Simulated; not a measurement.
## TaN (Fm-3m): pressure against volume, fitted and tested on a withheld row

System: TaN (Fm-3m), 1 N and 1 Ta in the cell. From the study “TaN (Fm-3m): zone-centre modes under pressure”.

Method: DFT PBEsol, scalar-relativistic, plane waves, PAW; PAW set soft_1. Settings shared by all rows: cutoff 420 eV, 16×16×16 k-mesh. Spin-orbit coupling is left out, which can matter for the heavy elements here. The PAW files were made for PBE; the program adapts parts of them to the functional of the run, but their partial waves stay those of PBE, an approximation that was not tested in this session. Only the zone centre was solved, so an instability at another wavevector cannot show here.

Each row is one cell with its response, relaxed at fixed volume as far as symmetry leaves anything free; energies are extrapolated to zero smearing, and E0 is that at rest; shape and atoms are relaxed in each cell where symmetry leaves them free; all runs use 16×16×16 k points and Methfessel-Paxton smearing of 0.2 eV.

Computed values, one withheld:

```tsv
volume (Å³/atom)	pressure (GPa)
9.4194	47.48
9.6287	35.81
9.838	25.34
10.047	15.96
10.257	7.55
10.361	3.67
10.466	0.00
10.675	-6.78
10.885	-12.85
11.094	?
```

Q: Fit the rows given and predict the pressure at volume = 11.094 Å³/atom.

**Law.** The bulk modulus is B = −dP/d ln V, and it changes with volume, so the pressure is fitted as a parabola in u = ln(V/10.361). In symbols, P = c0 + c1 u + c2 u², with pressure in GPa.

**Fit.** Least squares on 9 rows gives c0 = 3.6211, c1 = -375.601 and c2 = 879.282.

```tsv
volume (Å³/atom)	u	computed	fit	computed − fit
9.4194	-0.095277	47.48	47.389	0.091
9.6287	-0.073301	35.81	35.877	-0.067
9.838	-0.051796	25.34	25.435	-0.095
10.047	-0.030775	15.96	16.013	-0.053
10.257	-0.010088	7.55	7.500	0.050
10.361	0	3.67	3.621	0.049
10.466	0.010083	0.00	-0.077	0.077
10.675	0.029856	-6.78	-6.809	0.029
10.885	0.049337	-12.85	-12.770	-0.080
```

At V = 10.361, where u = 0, the slope gives B = −dP/d ln V = 376 GPa. The fit crosses zero pressure at u = 0.00987, V = 10.46 Å³/atom.

**Prediction.** At volume = 11.094 Å³/atom, u = 0.068356, so the law predicts -17.945 GPa. The computed value is -18.30 GPa, 0.355 below the prediction (2.0 % of it). The row lies beyond the fitted rows, so this is an extrapolation. The miss is 5.2 times the rms residual of the fit, 0.069.

Wall times in the study that this comes from, which may hold more runs than are used here (PBEsol, TaN, 2 atoms, k-mesh 16×16×16, cutoff 420 eV), all on 4 threads of Intel Xeon at 2.60GHz (Ice Lake), shared host:

| run | runs | wall time |
| --- | --- | --- |
| cell relaxation | 2 | 2 to 3.6 s each |
| DFPT phonons | 10 | 6.7 to 7.9 s each |
| SCF | 9 | 0.96 to 1.7 s each |

[Logs are printed without paths, hosts, clocks, repeated set-up lines and the standing remarks that a program may print on its own settings, such as how far it seeks lower states.]

[Hosts, paths, dates, database ids (printed as entryN), source tags and the programs' standing remarks are cut or masked in the printed files.]
